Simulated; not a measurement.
# KBr (Pm-3m): phonons and vibrational spectra, part 4 of 4

Task: relax KBr (Pm-3m), then find its harmonic phonons.

DFT LDA, scalar-relativistic, plane waves, PAW; PAW set soft_1.

So far, highest frequency on the path or at a solved wavevector (cm⁻¹): step 6 (phonons on a q mesh) 163. The relaxed cell has a = 3.828 Å (conventional setting).

**7. The same by displaced supercells**

Finite displacements in a 2×2×2 supercell give force constants from forces alone. They are exact at the wavevectors that the supercell holds, where they check the linear-response result.

Contents of input.yaml:

```yaml
crystal:
  lattice:
    - [3.8284122424, 0.0, 0.0]
    - [0.0, 3.8284122424, 0.0]
    - [0.0, 0.0, 3.8284122424]
  atoms:
    - { symbol: K, position: [0.0, 0.0, 0.0] }
    - { symbol: Br, position: [0.5, 0.5, 0.5] }
kpoints:
  mp_grid: { grid: [8, 8, 8] }
hamiltonian:
  xc: lda
  pseudopotentials: { kind: paw, paw: { folder: soft_1 }, xc_functional: pbe }
scf:
  occupations: { method: fixed }
output:
  eigenvalues: true
phonons:
  method: fd
  supercell: [2, 2, 2]
  temperatures: { t_max: 1000, t_step: 50 }
  qpath:
    path:
      - [[0.0, 0.0, 0.0], [0.0, 0.5, 0.0], [0.5, 0.5, 0.0], [0.0, 0.0, 0.0], [0.5, 0.5, 0.5], [0.0, 0.5, 0.0]]
      - [[0.5, 0.5, 0.5], [0.5, 0.5, 0.0]]
    npoints: 10
  non_analytic_term:
    high_frequency_dielectric_tensor: [[3.1298, 0.0, 0.0], [0.0, 3.1298, 0.0], [0.0, 0.0, 3.1298]]
    born_effective_charges:
      - { species: K, tensor: [[1.1924, 0.0, 0.0], [0.0, 1.1924, 0.0], [0.0, 0.0, 1.1924]] }
      - { species: Br, tensor: [[-1.1924, 0.0, 0.0], [0.0, -1.1924, 0.0], [0.0, 0.0, -1.1924]] }
    source: "zone-centre run at this cell"
```

Command:

```bash
> dft run input.yaml --threads 4 --pin off --max-ram 10240MiB --backend cpu --events-out ev --progress --plain --runs-dir out
```

Numbers of over 12 decimals in the logs are rounded to 6 here.

The log of the run:

```text
[...]
Crystal: 16 atoms, lattice volume = 448.896 Å³
Basis set: ecut = 420 eV, 8733 PW (Γ)
Bands: 80, of which v1, the nominal top of the filled ones, is band 64 counted from 1 (63 counted from 0)
Symmetry: 384 space group operations
k-points: 10 of 64
[...]
SCF iter   1: F=—  HF=-33548.725918 eV  |F-HF|=—  |Δ(HF+E_count)|=         —  Δρ=1.62e-8  dr2=7.48e-13  ethr=1.00e-12  ⟨swp⟩=3.0  Hψ=2021  notcnv=0
[...]
SCF iter   2: F=-33548.725918 eV  HF=-33548.725918 eV  |F-HF|=7.28e-12  |Δ(HF+E_count)|=  1.46e-11  Δρ=6.34e-9  dr2=8.26e-14  ethr=1.00e-12  ⟨swp⟩=3.0  Hψ=1703  notcnv=0
SCF 1 converged in 2 iterations: F = -33548.725918 eV  dr2 = 8.26e-14
[...]
Symmetry: 6 space group operations
k-points: 13 of 64 (time reversal used)
[...]
SCF iter   6: F=-33548.725913 eV  HF=-33548.725913 eV  |F-HF|=0.00e0  |Δ(HF+E_count)|=    0.00e0  Δρ=3.15e-8  dr2=4.19e-12  ethr=1.00e-12  ⟨swp⟩=4.2  Hψ=4449  notcnv=0
SCF 2 converged in 6 iterations: F = -33548.725913 eV  dr2 = 4.19e-12
[...]
SCF iter   6: F=-33548.725912 eV  HF=-33548.725912 eV  |F-HF|=0.00e0  |Δ(HF+E_count)|=  7.28e-12  Δρ=1.91e-8  dr2=1.76e-12  ethr=1.00e-12  ⟨swp⟩=5.0  Hψ=4292  notcnv=0
SCF 3 converged in 6 iterations: F = -33548.725912 eV  dr2 = 1.76e-12
SCF converged after 2 iterations
Free energy (F): -33548.725918 eV
[...]
Internal energy: -33548.725918 eV  (E = F + TS)
E sigma→0 (E₀):  -33548.725918 eV
Fermi energy:    3.460580 eV
[...]
--- Band table (eV; the first three rows and the last of 10) ---
  k-point 0: bands = [... 60 lower, 3.1379, 3.4606, 3.4606, 3.4606, 7.4900, 8.3509, 8.3509, 8.3509, ... 12 higher]
  k-point 1: bands = [... 60 lower, 3.1627, 3.1627, 3.4058, 3.4058, 7.9344, 8.6280, 8.6670, 8.6670, ... 12 higher]
  k-point 2: bands = [... 60 lower, 3.2802, 3.2802, 3.2802, 3.2802, 8.8049, 8.8049, 9.3149, 9.3149, ... 12 higher]
  k-point 9: bands = [... 60 lower, 2.2465, 2.2465, 2.2465, 2.2465, 10.6175, 10.6175, 10.6175, 10.6175, ... 12 higher]
--- Phonons: 2 displaced members + reference (amplitude 0.0025 Å, Σ member SCF iterations 12) ---
  symmetry images taken by strict's conditions (phonons.symmetry_images: auto; settled by no image being taken that strict refuses)
  ASR residual: 4.059e-4 → 0.000e0 eV/Å²; symmetrization residual: 1.237e-5 eV/Å²
  largest component of a force at the reference: 7.2e-29 eV/Å
  ASR residual per site (eV/Å²): 1.62e-4 4.06e-4
  Γ frequencies (cm⁻¹): 0.00 0.00 0.00 106.06 106.06 106.06
[...]
```

It took 17 s on 4 threads of Arm Neoverse V2, shared host; peak memory 1.1 GiB.

Numbers from this step:

- atoms in the supercell: 16
- sum-rule residual before enforcement: 4.06e-4 eV/Å²

Interpolated from a 2×2×2 supercell, rough between the solved points, with the LO-TO term (at Γ the limit along the path; where Γ stands inside the path, tables give the limit on arrival). The phonon branches at the labelled points (cm⁻¹):

```
    point  branch 1  branch 2  branch 3  branch 4  branch 5  branch 6
        Γ         0         0         0       106       106       163
  halfway        34        34        74        97        97       162
        X        58        58        81        81       111       157
  halfway        54        79        79        92       115       140
        M        49        76        86        86       130       130
  halfway        42        60        88        90       121       138
        Γ         0         0         0       106       106       163
  halfway        66        66        91       112       112       124
        R        97        97        97       118       118       118
  halfway        77        77        89        98       115       131
        X        58        58        81        81       111       157
jump to R        97        97        97       118       118       118
  halfway        77        90        90        99       125       125
        M        49        76        86        86       130       130
```

The phonon branches as a text plot (rows in cm⁻¹):

```
    159 |*********              ****                     *
    152 |         *            *    *                  **
    146 |          *          *      **               *
    139 |           *        *                       *
    132 |            ***** **          *            *          **
    125 |            **  ****           *         **        ***
    119 |           *        **          ***********      **
    112 |      *****           **    *******     ** ****** *
    105 |***                    *****              *        *
     98 |   * *           *** **             ****   *     *  *
     91 |    **   ****   *   *          ******   *****     ***
     85 |    * * *  ****** ***         *   *      **  ***   * ***
     78 |       ***********   *          **         *    *   * **
     71 |   *     **       **                        **
     64 |                            ** *             **      *
     58 |      *****         * *       *                **     *
     51 |           *******   *                                 *
     44 |  *  *            ***      ***
     37 |    *                ***
     30 | * *                  *    *
     24 |  *                    ** *
     17 |**                     *  *
     10 |*                       *
      3 |                         *
         Γ      X      M          Γ            R        X|R     M
```

Tetrahedra on a 16×16×16 mesh, mean over bins of 2 cm-1. Interpolated from a 2×2×2 supercell, rough between the solved points. Phonon density of states against wavenumber; read off at these points:

```
wavenumber (cm⁻¹)  phonon density of states (1/cm⁻¹/cell)
              1.0                                  1.0e-5
              5.0                                  1.1e-4
              9.0                                  4.3e-4
             15.0                                 0.00142
             19.0                                 0.00261
             23.0                                 0.00416
             27.0                                 0.00594
             31.0                                 0.00805
             37.0                                  0.0126
             41.0                                  0.0166
             45.0                                  0.0223
             49.0                                  0.0326
             53.0                                  0.0549
             57.0                                  0.0538
             63.0                                  0.0405
             67.0                                  0.0391
             71.0                                  0.0389
             75.0                                  0.0399
             79.0                                  0.0596
             85.0                                  0.0997
             89.0                                   0.145
             93.0                                   0.108
             97.0                                  0.0773
            101.0                                  0.0436
            107.0                                  0.0461
            111.0                                  0.0490
            115.0                                  0.0494
            119.0                                  0.0622
            123.0                                  0.0602
            127.0                                  0.0537
            133.0                                  0.0319
            137.0                                  0.0252
            141.0                                  0.0216
            145.0                                  0.0205
            149.0                                  0.0188
            155.0                                  0.0177
            159.0                                  0.0108
            163.0                                  1.8e-4
```

At Γ the two methods differ by at most 0.0 cm⁻¹.

**8. Summary of results**

```
space group after relaxation (within 0.01 Å)            : Pm-3m
volume per atom                                         : 28.1 Å³
gap on the k-mesh                                       : 4.03 eV
highest optical mode at the zone centre (no LO-TO term) : 106 cm⁻¹
top of the zone-centre spectrum with the field          : 163 cm⁻¹
lowest optical zone-centre mode                         : 106 cm⁻¹
mean high-frequency dielectric constant                 : 3.13
mean static dielectric constant                         : 7.35
largest Born charge (third of the trace)                : 1.19 e
lowest mode on the q mesh (acoustic modes at Γ apart)   : 34.1 cm⁻¹
highest frequency on the path or at a solved wavevector : 163 cm⁻¹
zero-point energy per atom                              : 17.4 meV
heat capacity at 300 K                                  : 24.5 J/(mol atoms K)
vibrational entropy at 300 K                            : 46.5 J/(mol atoms K)
Debye temperature (second moment)                       : 182 K
imaginary modes on the 4×4×4 q mesh                     : none
```

**Reading.** The structure is a minimum as far as tested: no mode is imaginary at the 10 irreducible wavevectors of the 4×4×4 mesh, and the softest away from the acoustic zeros lies at 34 cm⁻¹. Without the field, the optical modes at Γ form one degenerate level at 106 cm⁻¹. The highest mode in this list at Γ, 106.1 cm⁻¹, has its largest share on K (67 % of the kinetic energy). With the macroscopic field of the longitudinal modes the top of the zone-centre spectrum lies at 163 cm⁻¹, against 106 cm⁻¹ without it. Lattice motion raises the mean dielectric constant from 3.130 to 7.352. The strongest infrared line is at 106 cm⁻¹. Finite displacements and linear response differ by 0.0 cm⁻¹ in the highest zone-centre mode. The PAW files were made for PBE and serve the other functionals too. These are harmonic frequencies at zero temperature: anharmonic shifts, linewidths and thermal expansion are left out.

[Logs are printed without paths, hosts, clocks, repeated set-up lines and the standing remarks that a program may print on its own settings, such as how far it seeks lower states.]

[Hosts, paths, dates, database ids (printed as entryN), source tags and the programs' standing remarks are cut or masked in the printed files.]
